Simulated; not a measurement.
# Charge state +1 of H_i (antibonding, by Br) in Li6MgBr8 (Fm-3m), part 3 of 3

Aim: the structure, spin and electronic states of H_i (antibonding, by Br) in Li6MgBr8 (Fm-3m) with charge +1. The model is a cell of 60 host atoms with 1 H put in.

Plane-wave PAW DFT, PBEsol; relaxation and single points of a defect supercell at fixed charge in a uniform background.

So far. Step 3 (Levels and charges at this geometry): Under PBEsol at the first k-point of a 2×2×2 shifted mesh, the highest filled state is spread over 29 of 61 atoms, and the lowest empty one, 4.51 eV above it, is spread over 8 of 61 atoms.

### Step 4. One more run at this charge

Level of this step: plane-wave PAW DFT, PBEsol; relaxation of a defect supercell at fixed charge, one choice changed.

The first relaxation is repeated from another random start, with a change in its input.

qp1.try0/input.yaml

```yaml
crystal:
  lattice:
    - [10.84714592, 0.0, 0.0]
    - [0.0, 10.84714592, 0.0]
    - [0.0, 0.0, 10.84714592]
  atoms:
    - { symbol: Li, position: [0.25, 0.0, 0.25] }
    - { symbol: Li, position: [0.25, 0.5, 0.75] }
[... 4 atom lines left out ...]
    - { symbol: Li, position: [0.5, 0.25, 0.75] }
[... 4 atom lines left out ...]
    - { symbol: Li, position: [0.5, 0.75, 0.75] }
[... 3 atom lines left out ...]
    - { symbol: Li, position: [0.75, 0.5, 0.75] }
[... 7 atom lines left out ...]
    - { symbol: Li, position: [0.75, 0.75, 0.5] }
[... 14 atom lines left out ...]
    - { symbol: Br, position: [0.5, 0.24494824, 0.5] }
[... 4 atom lines left out ...]
    - { symbol: Br, position: [0.75505176, 0.5, 0.5] }
[... 1 atom line left out ...]
    - { symbol: Br, position: [0.24494824, 0.5, 0.5] }
[... 5 atom lines left out ...]
    - { symbol: Br, position: [0.5, 0.5, 0.75505176] }
[... 3 atom lines left out ...]
    - { symbol: Br, position: [0.5, 0.5, 0.24494824] }
[... 3 atom lines left out ...]
    - { symbol: Br, position: [0.5, 0.75505176, 0.5] }
    - { symbol: H, position: [0.5, 0.5, 0.608986] }
  host:
    repeats: [1, 1, 1]
    atoms:
      - { symbol: Li, position: [0.25, 0.0, 0.25] }
      - { symbol: Li, position: [0.25, 0.5, 0.75] }
      # ... 58 more atoms of the perfect host
total_charge: 1
basis:
  ecutwfc: 420
  xc_grid: 2
hamiltonian:
  xc: pbesol
kpoints:
  mp_grid: { grid: [1, 1, 1], shift: [0.25, 0.25, 0.25] }
scf:
  occupations: { method: fixed }
  max_iter: 80
output:
  forces: true
  charged_corrections:
    epsilon: 3.52
    static_epsilon: 11.03
    defect_position: [0.5, 0.5, 0.608986]
relax:
  f_tol: 0.02
  max_steps: 40
  random_displacement: { amplitude: 0.05, seed: 8796 }
magnetization:
  spin_polarized: true
  initial_magnetization: 2
  spin_locking: { lock_magnetization: hard }
```

Started as:

```console
$ dft run input.yaml --threads 4 --pin off --max-ram 7536MiB --backend cpu --events-out ev --progress --plain --runs-dir out
```

Numbers of over 12 decimals in the logs are rounded to 6 here.

The program printed:

```text
[...]
Crystal: 61 atoms, lattice volume = 1276.281 Å³
Basis set: ecut = 420 eV, 24885 PW (Γ), exchange–correlation on 150×150×150 points (8 copies of the dense FFT grid, shifted against one another)
Bands: 230, of which v1, the nominal top of the filled ones, is band 168 counted from 1 (167 counted from 0)
Symmetry: 1 space group operations
k-points: 1
[...]
Starting moments: Σ|m| = 2 μB on 61 of 61 sites
[...]
SCF iter   1: F=—  HF=-100203.092598 eV  |F-HF|=—  |Δ(HF+E_count)|=         —  Δρ=2.04e-2 (↑1.74e-2 ↓2.04e-2)  dr2=2.53e1  dr2_m=1.44e-1  M=2.000 μB ∫|m|=2.014 μB  β_m=0.30  ethr=3.10e-3  ⟨swp⟩=5.0  Hψ=1384  notcnv=0  defer=114
[...]
spin=Collinear: Resta preconditioning applied to the charge; magnetization (m = ρ↑ − ρ↓) channel mixes plain (no charge-response kernel on spin).
SCF iter   2: F=—  HF=-100198.199518 eV  |F-HF|=—  |Δ(HF+E_count)|=    4.89e0  Δρ=1.38e-2 (↑1.18e-2 ↓1.38e-2)  dr2=1.05e1  dr2_m=9.92e-2  M=2.000 μB ∫|m|=2.018 μB  β_m=0.57  ethr=3.10e-3  ⟨swp⟩=3.0  Hψ=818  notcnv=0  defer=117
[...]
SCF iter  14: F=-100195.010799 eV  HF=-100195.010799 eV  |F-HF|=2.00e-7  |Δ(HF+E_count)|=   9.15e-8  Δρ=4.22e-6 (↑4.67e-7 ↓4.22e-6)  dr2=3.61e-7  dr2_m=4.90e-8  M=2.000 μB ∫|m|=2.067 μB  ethr=4.13e-10  ⟨swp⟩=2.0  Hψ=804  notcnv=0
SCF 1 converged in 14 iterations: F = -100195.010799 eV  dr2 = 3.61e-7
[...]
relax step   1: F+E_penalty+E_count = -100195.01079929 eV  Δ(F+E_penalty+E_count) = +0.000e0 eV  max|allowed force component| = 2.311e0 eV/Å  Δτ_max = 0.0000 Å  (14 SCF iters, dr2 threshold 1.00e-5 eV, accepted)
[...]
relax step   2: F+E_penalty+E_count = -100195.44749767 eV  Δ(F+E_penalty+E_count) = -4.367e-1 eV  max|allowed force component| = 1.206e0 eV/Å  Δτ_max = 0.1945 Å  (6 SCF iters, dr2 threshold 1.00e-4 eV, accepted)
[...]
relax step   5: F+E_penalty+E_count = -100195.84127179 eV  Δ(F+E_penalty+E_count) = -4.256e-2 eV  max|allowed force component| = 1.481e-1 eV/Å  Δτ_max = 0.2000 Å  (7 SCF iters, dr2 threshold 1.28e-5 eV, accepted)
[...]
relax step   9: F+E_penalty+E_count = -100195.86767839 eV  Δ(F+E_penalty+E_count) = -3.018e-4 eV  max|allowed force component| = 5.842e-3 eV/Å  Δτ_max = 0.0424 Å  (9 SCF iters, accepted)
NSCF: frozen V_eff on 1 k-points
[...]
SCF converged after 9 iterations
Stability checked in part: among states of this total moment the steps that led to this state did not find it unstable. No probe was made; neither looks for a lower state of another moment (fixed_total_moment; see scf.lower_state_search)
Magnetization: 2.0000 μB (169.0000 up, 167.0000 down)
Absolute magnetization: 2.0703 μB (∫|ρ↑−ρ↓|, with the PAW one-centre terms)
[...]
Per-site moments (μB) at R_I (Å): [(0.00044946, 1.117420), (0.000488707, 1.117184), (0.000450465, 1.117442), [... 58 left out ...]
Free energy (F): -100195.867678 eV
[...]
Internal energy: -100195.867678 eV  (E = F + TS)
E sigma→0 (E₀):  -100195.867678 eV
Fermi energy:    3.012524 (↑ 3.675230, ↓ 2.346460) eV
[...]
--- Forces (eV/Å), atoms counted from 1 ---
  atom   1  Li     0.00017391    -0.00036581     0.00016516
  atom   2  Li    -0.00124172    -0.00004372     0.00016435
  [... 4 atoms left out ...]
  atom   7  Li     0.00006692    -0.00105453     0.00026233
  [... 4 atoms left out ...]
  atom  12  Li    -0.00008888     0.00138058     0.00009316
  [... 3 atoms left out ...]
  atom  16  Li     0.00121292    -0.00024890     0.00000860
  [... 22 atoms left out ...]
  atom  39  Br    -0.00058003     0.00131698    -0.00287684
  [... 4 atoms left out ...]
  atom  44  Br    -0.00094414     0.00082952     0.00312352
  [... 1 atom left out ...]
  atom  46  Br     0.00149676    -0.00062433    -0.00045658
  [... 5 atoms left out ...]
  atom  52  Br     0.00347402     0.00439894     0.00155073
  [... 7 atoms left out ...]
  atom  60  Br    -0.00009408    -0.00122535     0.00584050
  atom  61  H     -0.00013283    -0.00030385    -0.00004440
  max |Σ_I F_I| component: 1.09e-4 eV/Å
--- Charged-cell corrections in eV (Makov–Payne, q = +1.000 e, ε = 11.030) ---
[...]
E_corr1          = +0.170740  (monopole, q²α_M/2εL)
[...]
--- Band table (eV) ---
[...]
--- Relaxed structure (9 steps of the walk, 9 accepted, 0 SCFs on fresh bases) ---
  F+E_penalty+E_count = -100195.86767839 eV   max|allowed force component| = 5.842e-3 eV/Å
  atoms:
    - { symbol: Li, position: [0.250116, 0.000128, 0.251868] }
    - { symbol: Li, position: [0.249733, 0.500037, 0.752064] }
    [... 4 atoms left out ...]
    - { symbol: Li, position: [0.500126, 0.249613, 0.752075] }
    [... 4 atoms left out ...]
    - { symbol: Li, position: [0.499993, 0.750153, 0.751961] }
    [... 3 atoms left out ...]
    - { symbol: Li, position: [0.750262, 0.499896, 0.751976] }
    [... 22 atoms left out ...]
    - { symbol: Br, position: [0.501118, 0.244085, 0.501874] }
    [... 4 atoms left out ...]
    - { symbol: Br, position: [0.756000, 0.498894, 0.501747] }
    [... 1 atom left out ...]
    - { symbol: Br, position: [0.244116, 0.501029, 0.501739] }
    [... 5 atoms left out ...]
    - { symbol: Br, position: [0.499873, 0.499679, 0.758098] }
    [... 7 atoms left out ...]
    - { symbol: Br, position: [0.499022, 0.755866, 0.501616] }
    - { symbol: H, position: [0.500093, 0.500050, 0.501703] }
```

The job ended after 4.1 min (4 threads of Arm Neoverse V1, shared host; peak memory 3 GiB).

The change under test: higher spin. Keys that steer the run, such as step limits, occupations and the start, can differ too, as the input shows.

The steps of the relaxation:

| step | energy less that of the first step (eV) | largest force component (eV/Å) |
| --- | --- | --- |
| 1 | 0.0000 | 2.3106 |
| 2 | -0.4367 | 1.2058 |
| 3 | -0.6744 | 0.6175 |
| 4 | -0.7879 | 0.2645 |
| 5 | -0.8305 | 0.1481 |
| 6 | -0.8519 | 0.0576 |
| 7 | -0.8566 | 0.0133 |
| 8 | -0.8566 | 0.0133 |
| 9 | -0.8569 | 0.0058 |

The atoms that moved most (Å, from the sites as typed, ahead of the random displacement):

| atom | dx | dy | dz | length |
| --- | --- | --- | --- | --- |
| H61 | 0.000 | 0.001 | -1.164 | 1.164 |
| Br52 | -0.002 | -0.003 | 0.033 | 0.033 |
| Br30 | -0.003 | -0.003 | 0.031 | 0.032 |
| Br29 | 0.000 | -0.001 | 0.031 | 0.031 |
| Br32 | -0.004 | -0.004 | 0.031 | 0.031 |
| Br31 | -0.002 | -0.004 | 0.031 | 0.031 |
| Br39 | 0.011 | -0.009 | 0.020 | 0.025 |
| Br44 | 0.010 | -0.012 | 0.019 | 0.024 |

With the change (higher spin) the relaxation ends 3.116 eV above the first.

From the caveats of place-levels on the PBEsol run of this state at a 2×2×2 shifted mesh, each cut to its opening words:

- charge +1: it parts from the run at its places by a charge that spreads by about 2.4 Å along one vector (1.9 Å or more is wide), by the spins about the atoms, where the [...]

The relaxation ends 14 meV an atom lower than the displaced start, with a largest force component of 0.0058 eV/Å.

### Step 5. Summary of results

* charge: +1
* total moment: none, the run has no spin polarisation
* energy gained in the first finished relaxation of this state as set up: 1.11 eV, from the start as set up
* largest displacement from the places given at the start: 1.20 Å
* neighbours of H61: Br 1.68, Br 1.76, Li 2.43, Br 3.29, Br 3.29, Li 3.40, Br 3.40, Br 3.40, Li 3.41, Li 3.42, Li 3.42 Å
* highest filled state at the first k-point: spread over 29 of 61 atoms
* lowest empty state at the first k-point: 4.51 eV above it, spread over 8 of 61 atoms

**Reading.** At charge +1 the cell relaxes by 1.11 eV from its start (a figure that depends in part on that start) in its first finished relaxation; after the last one (PBEsol) atoms stand up to 1.20 Å from the places given at the start; at the first k-point the highest filled state is spread over 29 of 61 atoms and the lowest empty one lies 4.51 eV above it. place-levels (PBEsol) holds charge +1 at 0 μB, and puts (+1/0) at 2.88 eV above the valence top, with a gap of 4.68 eV. The energy fell by 1.114 eV from the randomly displaced start; against the sites as typed, H61 ends farthest off, by 1.20 Å, once the mean shift is taken out. H61 ends 1.20 Å from where it was put, so the defect's name tells the start alone. Against a neutral run at the same places, place-levels reads the difference in charge as wide (2.35 Å where it is widest against the cell, wide from 1.88 Å); the carrier so read can be that of either run. With the change (higher spin) the relaxation ends 3.116 eV above the first. What this leaves open: PBEsol makes the gap too small and tends to spread out bound carriers.

[Logs are printed without paths, hosts, clocks, repeated set-up lines and the standing remarks that a program may print on its own settings, such as how far it seeks lower states.]

[Hosts, paths, dates, database ids (printed as entryN), source tags and the programs' standing remarks are cut or masked in the printed files.]

[A defect's name tells the site on which it was built; relaxed atoms can leave that site.]

[For some hosts the program warned that the k-mesh of the response run may be too coarse for force constants and the static dielectric constant; such warnings are not shown here.]
